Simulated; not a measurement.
# The substitutional impurity P_Si in In2Si2O7 (C2/m) at charge +1

Wanted: the geometry of P_Si at charge +1 in In2Si2O7 (C2/m), and the states that it brings. We take a cell of 44 host atoms with 1 Si taken out and 1 P put in.

Calculated with an electronic-structure code; plane-wave PAW DFT, PBEsol; relaxation of all atoms of a supercell at fixed charge in a uniform background; PAW set soft_1.

**1. The starting structure**

The cell holds 44 atoms: 8 In, 7 Si, 1 P and 28 O. Its edges and angles: a = 9.857 Å, b = 7.252 Å, c = 10.901 Å, α = 62.0°, β = 50.8°, γ = 77.5°. It derives from In2Si2O7 (space group C2/m). Nearest the centre at fractional (0.406, 0.184, 0.594): P14 at 0.00 Å, O34 at 1.62 Å, O38 at 1.63 Å, O17 at 1.64 Å, O32 at 1.64 Å, O43 at 2.76 Å, Si10 at 3.24 Å, In7 at 3.39 Å. The cell carries charge +1.

Known beforehand: the electronic dielectric constant, principal values (3.35, 3.50, 3.70), and the static one, principal values (8.22, 8.85, 11.46), computed on the host (DFPT, PBEsol).

The cell's shortest repeat is 7.3 Å.

**2. Geometry, PBEsol**

Random displacements of about 0.05 Å break the site symmetry at the start, so that the relaxation can reach a distorted minimum if there is one. Forces are taken at the zone centre alone. The cell holds 1 electron fewer than the neutral one, with a uniform background that keeps it neutral on the whole.

Input file qp1.relax/input.yaml:

```yaml
crystal:
  lattice:
    - [-1.0396429, 8.65116733, 4.60866423]
    - [5.59281311, 0.0, 4.61574657]
    - [6.63245601, 8.65116733, 0.00708233]
  atoms:
    - { symbol: In, position: [0.346212, 0.653788, 0.346212] }
    - { symbol: In, position: [0.346212, 0.653788, 0.846212] }
    - { symbol: In, position: [0.846212, 0.153788, 0.346212] }
    - { symbol: In, position: [0.846212, 0.153788, 0.846212] }
    - { symbol: In, position: [0.153788, 0.846212, 0.153788] }
    - { symbol: In, position: [0.153788, 0.846212, 0.653788] }
    - { symbol: In, position: [0.653788, 0.346212, 0.153788] }
    - { symbol: In, position: [0.653788, 0.346212, 0.653788] }
    - { symbol: Si, position: [0.093978, 0.315775, 0.406022] }
    - { symbol: Si, position: [0.093978, 0.315775, 0.906022] }
    - { symbol: Si, position: [0.593978, 0.815775, 0.406022] }
    - { symbol: Si, position: [0.593978, 0.815775, 0.906022] }
    - { symbol: Si, position: [0.406022, 0.184225, 0.093978] }
    - { symbol: Si, position: [0.406022, 0.184225, 0.593978] }
    - { symbol: Si, position: [0.906022, 0.684225, 0.093978] }
    - { symbol: Si, position: [0.906022, 0.684225, 0.593978] }
    - { symbol: O, position: [0.430221, 0.35118, 0.412998] }
    - { symbol: O, position: [0.430221, 0.35118, 0.912998] }
    - { symbol: O, position: [0.930221, 0.85118, 0.412998] }
    - { symbol: O, position: [0.930221, 0.85118, 0.912998] }
    - { symbol: O, position: [0.412998, 0.805601, 0.430221] }
    - { symbol: O, position: [0.412998, 0.805601, 0.930221] }
    - { symbol: O, position: [0.912998, 0.305601, 0.430221] }
    - { symbol: O, position: [0.912998, 0.305601, 0.930221] }
    - { symbol: O, position: [0.069779, 0.14882, 0.087002] }
    - { symbol: O, position: [0.069779, 0.14882, 0.587002] }
    - { symbol: O, position: [0.569779, 0.64882, 0.087002] }
    - { symbol: O, position: [0.569779, 0.64882, 0.587002] }
    - { symbol: O, position: [0.087002, 0.694399, 0.069779] }
    - { symbol: O, position: [0.087002, 0.694399, 0.569779] }
    - { symbol: O, position: [0.587002, 0.194399, 0.069779] }
    - { symbol: O, position: [0.587002, 0.194399, 0.569779] }
    - { symbol: O, position: [0.25, 0.25, 0.25] }
    - { symbol: O, position: [0.25, 0.25, 0.75] }
    - { symbol: O, position: [0.75, 0.75, 0.25] }
    - { symbol: O, position: [0.75, 0.75, 0.75] }
    - { symbol: O, position: [0.337267, 0.945154, 0.162733] }
    - { symbol: O, position: [0.337267, 0.945154, 0.662733] }
    - { symbol: O, position: [0.837267, 0.445154, 0.162733] }
    - { symbol: O, position: [0.837267, 0.445154, 0.662733] }
    - { symbol: O, position: [0.162733, 0.554846, 0.337267] }
    - { symbol: O, position: [0.162733, 0.554846, 0.837267] }
    - { symbol: O, position: [0.662733, 0.054846, 0.337267] }
    - { symbol: O, position: [0.662733, 0.054846, 0.837267] }
  supercell: [1, 1, 1]
  defects: [{ substitution: { at: 13, symbol: P } }]
total_charge: 1
basis:
  ecutwfc: 420
  xc_grid: 2
hamiltonian:
  xc: pbesol
  pseudopotentials: { kind: paw, paw: { folder: soft_1 }, xc_functional: pbe }
kpoints:
  mp_grid: { grid: [1, 1, 1] }
scf:
  occupations: { method: fixed }
  max_iter: 80
output:
  forces: true
  charged_corrections:
    epsilon: [[3.69, 0.0, 0.05], [0.0, 3.5, 0.0], [0.05, 0.0, 3.36]]
    static_epsilon: [[11.04, 0.0, -1.09], [0.0, 8.85, 0.0], [-1.09, 0.0, 8.64]]
    defect_position: [0.406022, 0.184225, 0.593978]
relax:
  f_tol: 0.02
  max_steps: 60
  random_displacement: { amplitude: 0.05, seed: 4343 }
checkpoint:
  write: "../qp1.relax.run"
  compress: false
  write_wavefunctions: true
  write_every: 100000
```

The run is started by

```console
$ dft run input.yaml --threads 4 --pin off --max-ram 17899MiB --backend cpu --events-out ev --progress --plain --runs-dir out
```

Numbers of over 12 decimals in the logs are rounded to 6 here.

Output:

```text
[... repeated set-up lines and file paths are left out, and long positions are rounded to six places ...]
Engine: dft, aarch64-unknown-linux-gnu
Pseudopotentials: kind: paw
Pseudopotential: In, paw, valence charge 13, recommended cutoff 420 eV (normal), soft_1/In.paw
Pseudopotential: Si, paw, valence charge 4, recommended cutoff 420 eV (normal), soft_1/Si.paw
Pseudopotential: P, paw, valence charge 5, recommended cutoff 420 eV (normal), soft_1/P.paw
Pseudopotential: O, paw, valence charge 6, recommended cutoff 420 eV (normal), soft_1/O.paw
Functional definition: PBEsol
  exchange = pbesol_x
  correlation = pbesol_c
Crystal: 44 atoms, lattice volume = 529.004 Å³
Basis set: ecut = 420 eV, 10349 PW (Γ), exchange–correlation on 144×100×150 points (8 copies of the dense FFT grid, shifted against one another)
Bands: 196, of which v1, the nominal top of the filled ones, is band 152 counted from 1 (151 counted from 0)
Symmetry: 1 space group operations
k-points: 1
Non-local potential: In, projectors of the file, l = 0: 2, l = 1: 2, l = 2: 2, l = 3: 1
Non-local potential: Si, projectors of the file, l = 0: 2, l = 1: 2, l = 2: 1
Non-local potential: P, projectors of the file, l = 0: 2, l = 1: 2, l = 2: 1
Non-local potential: O, projectors of the file, l = 0: 2, l = 1: 2, l = 2: 1
PAW form: soft (Blöchl's): semilocal exchange-correlation on the pseudo side does not see the compensation charge
PAW frozen core: In, regenerated for the run's functional, and the local potential with it (the file was generated under x = pbe(κ = 0.804, μ = 0.219515), c = pbe(β = 0.066725))
PAW frozen core: Si, regenerated for the run's functional, and the local potential with it (the file was generated under x = pbe(κ = 0.804, μ = 0.219515), c = pbe(β = 0.066725))
PAW frozen core: P, regenerated for the run's functional, and the local potential with it (the file was generated under x = pbe(κ = 0.804, μ = 0.219515), c = pbe(β = 0.066725))
PAW frozen core: O, regenerated for the run's functional, and the local potential with it (the file was generated under x = pbe(κ = 0.804, μ = 0.219515), c = pbe(β = 0.066725))
PAW one-centre angular grid: In, 590 points (default); XC on 64 Gauss nodes
PAW one-centre angular grid: Si, 110 points (default); XC on 64 Gauss nodes
PAW one-centre angular grid: P, 110 points (default); XC on 64 Gauss nodes
PAW one-centre angular grid: O, 110 points (default); XC on 64 Gauss nodes
Initial density: superposition of atomic densities (chi_scale 0.1, normalization cell, long waves kept (reshape's long-wave potential 0.12 eV rms))
Initial wavefunctions: pseudopotential atomic-orbital guess
Functional: x = pbesol(κ = 0.804, μ = 0.123457), c = pbesol(β = 0.046)
SCF iter   1: F=—  HF=-65048.412929 eV  |F-HF|=—  |Δ(HF+E_count)|=         —  Δρ=9.67e-2  dr2=5.04e1  ethr=3.10e-3  ⟨swp⟩=5.0  Hψ=649  notcnv=0  defer=38
preconditioner: auto → Resta (q_TF=auto, 2.488 Å⁻¹)  ε∞=3.6  [insulator: Δε(μ)=2.957 eV  Ē_g=17.593 eV  n_scr=138 (ndim 8)  ℏωp=28.1 eV  f_vac=0.000  ε∞_Penn≈3.6]
SCF iter   2: F=—  HF=-65034.871847 eV  |F-HF|=—  |Δ(HF+E_count)|=    1.35e1  Δρ=4.17e-2  dr2=7.07e0  ethr=3.10e-3  ⟨swp⟩=3.0  Hψ=373  notcnv=0  defer=38
SCF iter   3: F=—  HF=-65032.945883 eV  |F-HF|=—  |Δ(HF+E_count)|=    1.93e0  Δρ=1.42e-2  dr2=1.19e0  ethr=2.33e-3  ⟨swp⟩=4.0  Hψ=334  notcnv=0  defer=39
SCF iter   4: F=—  HF=-65032.679344 eV  |F-HF|=—  |Δ(HF+E_count)|=   2.67e-1  Δρ=4.27e-3  dr2=9.11e-2  ethr=3.93e-4  ⟨swp⟩=3.0  Hψ=249  notcnv=0  defer=42
SCF iter   5: F=—  HF=-65032.696293 eV  |F-HF|=—  |Δ(HF+E_count)|=   1.69e-2  Δρ=2.15e-3  dr2=2.32e-2  ethr=3.00e-5  ⟨swp⟩=3.0  Hψ=359  notcnv=0  defer=42
SCF iter   6: F=—  HF=-65032.699955 eV  |F-HF|=—  |Δ(HF+E_count)|=   3.66e-3  Δρ=1.04e-3  dr2=5.07e-3  ethr=7.64e-6  ⟨swp⟩=3.0  Hψ=326  notcnv=0  defer=42
SCF iter   7: F=—  HF=-65032.701644 eV  |F-HF|=—  |Δ(HF+E_count)|=   1.69e-3  Δρ=2.41e-4  dr2=2.87e-4  ethr=1.67e-6  ⟨swp⟩=2.0  Hψ=353  notcnv=0  defer=42
SCF iter   8: F=—  HF=-65032.701890 eV  |F-HF|=—  |Δ(HF+E_count)|=   2.45e-4  Δρ=1.43e-4  dr2=7.90e-5  ethr=9.44e-8  ⟨swp⟩=3.0  Hψ=367  notcnv=0  defer=42
SCF iter   9: F=-65032.701919 eV  HF=-65032.701913 eV  |F-HF|=5.89e-6  |Δ(HF+E_count)|=   2.30e-5  Δρ=3.23e-5  dr2=4.85e-6  ethr=3.29e-9  ⟨swp⟩=4.0  Hψ=774  notcnv=0
SCF 1 converged in 9 iterations: F = -65032.701919 eV  dr2 = 4.85e-6
  greatest PAW one-centre occupation: 0.991 electrons in one spin orbital (limit 2), on the In atom at site 3 (counted from 0), in its partial waves of l = 2
relax step   1: F+E_penalty+E_count = -65032.70191865 eV  Δ(F+E_penalty+E_count) = +0.000e0 eV  max|allowed force component| = 4.299e0 eV/Å  Δτ_max = 0.0000 Å  (9 SCF iters, dr2 threshold 1.00e-5 eV, accepted)
[... the SCF cycles and remarks between the steps are left out from here to the last step ...]
relax step   2: F+E_penalty+E_count = -65034.38221147 eV  Δ(F+E_penalty+E_count) = -1.680e0 eV  max|allowed force component| = 2.477e0 eV/Å  Δτ_max = 0.1061 Å  (6 SCF iters, dr2 threshold 1.00e-4 eV, accepted)
relax step   3: F+E_penalty+E_count = -65035.01776776 eV  Δ(F+E_penalty+E_count) = -6.356e-1 eV  max|allowed force component| = 3.135e-1 eV/Å  Δτ_max = 0.0796 Å  (6 SCF iters, dr2 threshold 1.00e-4 eV, accepted)
relax step   4: F+E_penalty+E_count = -65035.03776115 eV  Δ(F+E_penalty+E_count) = -1.999e-2 eV  max|allowed force component| = 5.654e-1 eV/Å  Δτ_max = 0.0444 Å  (7 SCF iters, dr2 threshold 6.14e-6 eV, accepted)
relax step   5: F+E_penalty+E_count = -65035.04607171 eV  Δ(F+E_penalty+E_count) = -8.311e-3 eV  max|allowed force component| = 2.077e-2 eV/Å  Δτ_max = 0.0179 Å  (5 SCF iters, dr2 threshold 2.00e-5 eV, accepted)
relax step   6: F+E_penalty+E_count = -65035.04607377 eV  Δ(F+E_penalty+E_count) = -2.060e-6 eV  max|allowed force component| = 2.116e-2 eV/Å  Δτ_max = 0.0000 Å  (4 SCF iters, accepted)
relax step   7: F+E_penalty+E_count = -65035.04605066 eV  Δ(F+E_penalty+E_count) = +2.311e-5 eV  max|allowed force component| = 3.449e-2 eV/Å  Δτ_max = 0.0162 Å  (7 SCF iters, rejected (line search))
SCF iter   1: F=—  HF=-65035.046471 eV  |F-HF|=—  |Δ(HF+E_count)|=         —  Δρ=3.96e-4  dr2=5.91e-4  ethr=1.98e-6  ⟨swp⟩=5.0  Hψ=405  notcnv=0  defer=42
SCF iter   2: F=—  HF=-65035.046318 eV  |F-HF|=—  |Δ(HF+E_count)|=   1.53e-4  Δρ=2.09e-4  dr2=1.74e-4  ethr=1.94e-7  ⟨swp⟩=2.0  Hψ=230  notcnv=0  defer=41
SCF iter   3: F=—  HF=-65035.046276 eV  |F-HF|=—  |Δ(HF+E_count)|=   4.21e-5  Δρ=6.49e-5  dr2=1.73e-5  ethr=5.72e-8  ⟨swp⟩=2.0  Hψ=309  notcnv=0  defer=41
SCF iter   4: F=—  HF=-65035.046401 eV  |F-HF|=—  |Δ(HF+E_count)|=   1.25e-4  Δρ=2.38e-5  dr2=2.19e-6  ethr=5.70e-9  ⟨swp⟩=2.0  Hψ=339  notcnv=0  defer=41
SCF iter   5: F=—  HF=-65035.046401 eV  |F-HF|=—  |Δ(HF+E_count)|=   4.43e-8  Δρ=6.55e-6  dr2=2.25e-7  ethr=7.20e-10  ⟨swp⟩=2.0  Hψ=304  notcnv=0  defer=38
SCF iter   6: F=-65035.046401 eV  HF=-65035.046401 eV  |F-HF|=3.23e-8  |Δ(HF+E_count)|=   5.56e-8  Δρ=4.03e-6  dr2=7.22e-8  ethr=3.29e-11  ⟨swp⟩=5.0  Hψ=711  notcnv=0
SCF 8 converged in 6 iterations: F = -65035.046401 eV  dr2 = 7.22e-8
relax step   8: F+E_penalty+E_count = -65035.04640084 eV  Δ(F+E_penalty+E_count) = -3.271e-4 eV  max|allowed force component| = 5.950e-3 eV/Å  Δτ_max = 0.0069 Å  (6 SCF iters, accepted)
NSCF: frozen V_eff on 1 k-points
the band table was solved once a step of the walk had ended and its energy, with any forces and stress, was formed, with the checks that follow a solve (951 applications of the Hamiltonian). They found nothing against the state; [...]
SCF converged after 6 iterations
Free energy (F): -65035.046401 eV
Harris-Foulkes:  -65035.046401 eV  (|F-HF|=3.23e-8)
Internal energy: -65035.046401 eV  (E = F + TS)
E sigma→0 (E₀):  -65035.046401 eV
Fermi energy:    6.362767 eV
--- Per-component energies (eV) ---
  E_band       = -518.496061
  E_kinetic    = 6903.596357
  E_local      = -19794.266000  (includes V_loc(G=0)·N_el)
  E_nonlocal   = 4307.977772
  E_hartree    = 7613.148561
  E_xc         = -3559.739584
  E_vxc        = -3635.331224  (∫ρ·V_xc dr)
  E_paw        = -41584.847406  (= ΣΔE_a)
  E_vpaw       = -3526.788938  (= ΣTr[D̂ρ^β])
  E_aug_tail   = 0.022642  (compensation charges beyond the density's cutoff)
  E_ewald      = -18924.081054
  E_core_change = 3.142311  (= ΣΔE_core)
  E_smearing   = -0.000000  (= −TS)
  E_closure    = 0.000000  (closes the sum)
  E_deformation_potential = 15.299331  (in the stress; not in F)
  Σ components = -65035.046401   (vs F -65035.046401, Δ=0.00e0)
--- Forces (eV/Å), atoms counted from 1 ---
  atom   1  In     0.00013524     0.00007049    -0.00028750
  atom   2  In    -0.00082493     0.00085518    -0.00137268
  atom   3  In    -0.00010208     0.00045204    -0.00065285
  [... 3 atoms left out ...]
  atom   7  In     0.00036267    -0.00050103    -0.00035308
  [... 2 atoms left out ...]
  atom  10  Si     0.00268674     0.00054595     0.00083622
  [... 3 atoms left out ...]
  atom  14  P      0.00595014     0.00020804     0.00264532
  [... 2 atoms left out ...]
  atom  17  O     -0.00129947     0.00005318     0.00039119
  [... 14 atoms left out ...]
  atom  32  O     -0.00045397     0.00047206     0.00096713
  [... 1 atom left out ...]
  atom  34  O      0.00017339    -0.00038956     0.00070739
  [... 3 atoms left out ...]
  atom  38  O     -0.00133896    -0.00040011    -0.00059310
  [... 4 atoms left out ...]
  atom  43  O     -0.00037658    -0.00005527     0.00008275
  [... 1 atom left out ...]
  max |Σ_I F_I| component: 9.18e-6 eV/Å
--- Charged-cell corrections in eV (Makov–Payne, q = +1.000 e, ε = [[11.040, 0.000, -1.090], [0.000, 8.850, 0.000], [-1.090, 0.000, 8.640]]) ---
  F (periodic)     = -65035.046401  (uncorrected; the corrections below are reported, never added to it)
  E_corr1          = +0.267777  (monopole, q²α_M/2ε̄L, of the cell on which ε is isotropic)
  F Makov-Payne    = -65034.778624  (F + E_corr1; no measured alignment; for a localised charge, not one spread in a band: unchecked)
  no potential alignment in this run, which stands beside a crystal: run the host's input off dft write-host-input, and read the two finished runs by dft place-levels (neither reads a slab, a wire or a sheet, whose cell leaves a vacuum)
--- Band table (eV) ---
  k-point 0: bands = ["-14.4547", "-12.5124", "-12.4813", "-12.2661", [... 188 left out ...] "17.3769", "17.4110", "17.4233", "17.4706"]
--- Relaxed structure (8 steps of the walk, 7 accepted, 0 SCFs on fresh bases) ---
  F+E_penalty+E_count = -65035.04640084 eV   max|allowed force component| = 5.950e-3 eV/Å
  atoms:
    - { symbol: In, position: [0.344348, 0.658233, 0.346002] }
    - { symbol: In, position: [0.347902, 0.651258, 0.847857] }
    - { symbol: In, position: [0.853349, 0.153381, 0.338978] }
    [... 3 atoms left out ...]
    - { symbol: In, position: [0.660958, 0.345768, 0.146585] }
    [... 2 atoms left out ...]
    - { symbol: Si, position: [0.094243, 0.319426, 0.905692] }
    [... 3 atoms left out ...]
    - { symbol: P, position: [0.402613, 0.189030, 0.597324] }
    [... 2 atoms left out ...]
    - { symbol: O, position: [0.425938, 0.346111, 0.426386] }
    [... 14 atoms left out ...]
    - { symbol: O, position: [0.573563, 0.198484, 0.573981] }
    [... 1 atom left out ...]
    - { symbol: O, position: [0.254741, 0.252990, 0.745221] }
    [... 3 atoms left out ...]
    - { symbol: O, position: [0.341540, 0.962996, 0.658396] }
    [... 4 atoms left out ...]
    - { symbol: O, position: [0.665086, 0.056371, 0.334848] }
    [... 1 atom left out ...]
```

Elapsed: 21 s, on 4 threads of Arm Neoverse V1, shared host; peak memory 0.73 GiB.

Relaxation path:

| step | energy less that of the first step (eV) | largest force component (eV/Å) |
| --- | --- | --- |
| 1 | 0.0000 | 4.2991 |
| 2 | -1.6803 | 2.4770 |
| 3 | -2.3158 | 0.3135 |
| 4 | -2.3358 | 0.5654 |
| 5 | -2.3442 | 0.0208 |
| 6 | -2.3442 | 0.0212 |
| 7 | -2.3441 | 0.0345 |
| 8 | -2.3445 | 0.0060 |

Relaxation step 7 was tried and not accepted.

The atoms that moved most (Å, from the sites as typed, ahead of the random displacement, the mean shift of all atoms taken out):

| atom | dx | dy | dz | length |
| --- | --- | --- | --- | --- |
| O38 | 0.072 | 0.000 | 0.101 | 0.124 |
| O17 | 0.070 | 0.079 | -0.044 | 0.115 |
| O32 | 0.070 | -0.079 | -0.044 | 0.115 |
| O33 | -0.005 | -0.064 | -0.037 | 0.074 |
| O36 | -0.005 | 0.064 | -0.036 | 0.074 |
| In7 | -0.052 | 0.000 | 0.030 | 0.060 |
| In3 | -0.052 | 0.000 | 0.030 | 0.060 |
| P14 | 0.058 | 0.000 | 0.005 | 0.058 |

The largest force component ends at 0.0060 eV/Å, within the tolerance of 0.02 eV/Å. The energy fell by 2.34 eV, counted from the randomly displaced start.

Neighbours of P14 at the end:

| atom | distance (Å) |
| --- | --- |
| O34 | 1.541 |
| O38 | 1.545 |
| O32 | 1.549 |
| O17 | 1.549 |
| O43 | 2.819 |
| Si10 | 3.201 |
| In8 | 3.435 |
| In1 | 3.435 |
| O22 | 3.443 |
| O26 | 3.443 |
| In2 | 3.464 |
| In6 | 3.464 |
| In3 | 3.478 |
| In7 | 3.478 |

**3. A series in cutoff**

Input file qp1.e250/input.yaml:

```yaml
crystal:
  checkpoint: "../qp1.relax.run"
  host: checkpoint
total_charge: 1
basis:
  ecutwfc: 250
  xc_grid: 2
hamiltonian:
  xc: pbesol
  pseudopotentials: { kind: paw, paw: { folder: soft_1 }, xc_functional: pbe }
kpoints:
  mp_grid: { grid: [1, 1, 1], shift: [0.25, 0.25, 0.25] }
scf:
  occupations: { method: fixed }
  max_iter: 80
output:
  forces: true
  charged_corrections:
    epsilon: [[3.69, 0.0, 0.05], [0.0, 3.5, 0.0], [0.05, 0.0, 3.36]]
    static_epsilon: [[11.04, 0.0, -1.09], [0.0, 8.85, 0.0], [-1.09, 0.0, 8.64]]
    defect_position: [0.406022, 0.184225, 0.593978]
  eigenvalues: true
checkpoint:
  write: "../qp1.e250.run"
  compress: false
  write_wavefunctions: false
  write_every: 100000
```

Single points on the same structure, on Arm Neoverse V1, shared host:

| setting | threads | energy less the last (eV) | largest force (eV/Å) | SCF cycles | time | peak memory (GiB) |
| --- | --- | --- | --- | --- | --- | --- |
| ecutwfc 250 | 4 | 45.3377 | 0.732 | 11 | 4.8 s | 0.60 |
| ecutwfc 300 | 4 | 9.8594 | 0.128 | 11 | 5.9 s | 0.68 |
| ecutwfc 350 | 4 | 1.8317 | 0.097 | 12 | 7.1 s | 0.76 |
| ecutwfc 420 | 4 | 0.1333 | 0.092 | 12 | 9 s | 0.92 |
| ecutwfc 500 | 4 | 0.0327 | 0.093 | 12 | 11 s | 1.1 |
| ecutwfc 600 | 4 | 0.0105 | 0.093 | 12 | 14 s | 1.3 |
| ecutwfc 750 | 4 | 0.0000 | 0.093 | 12 | 19 s | 1.7 |

**4. Outcome**

| Quantity | Value |
| --- | --- |
| charge | +1 |
| total moment | none, the run has no spin polarisation |
| energy gained in the first finished relaxation of this state as set up | 2.34 eV, from the randomly displaced start |
| largest displacement from the ideal sites | 0.12 Å |
| neighbours of P14 | O 1.54, O 1.54, O 1.55, O 1.55, O 2.82, Si 3.20 Å |
| move of P14 off its site | 0.06 Å |

**Reading.** At charge +1 the cell relaxes by 2.34 eV from its start (a figure that depends in part on that start) in its first finished relaxation; after the last one (PBEsol) atoms stand up to 0.12 Å from the ideal sites. The energy fell by 2.344 eV from the randomly displaced start; against the sites as typed, O38 ends farthest off, by 0.12 Å, once the mean shift is taken out. The character of the states at the filling edge was not obtained, because no run with that analysis finished for this charge. Limits: sampling at the zone centre alone can move energies of charged and open-shell states by tenths of an eV or more in cells of this size; the images are only 7.3 Å apart; PBEsol makes the gap too small and tends to spread out bound carriers; spin–orbit coupling, which can matter with heavy atoms, is left out.

[Logs are printed without paths, hosts, clocks, repeated set-up lines and the standing remarks that a program may print on its own settings, such as how far it seeks lower states.]

[Hosts, paths, dates, database ids (printed as entryN), source tags and the programs' standing remarks are cut or masked in the printed files.]

[A defect's name tells the site on which it was built; relaxed atoms can leave that site.]

[For some hosts the program warned that the k-mesh of the response run may be too coarse for force constants and the static dielectric constant; such warnings are not shown here.]
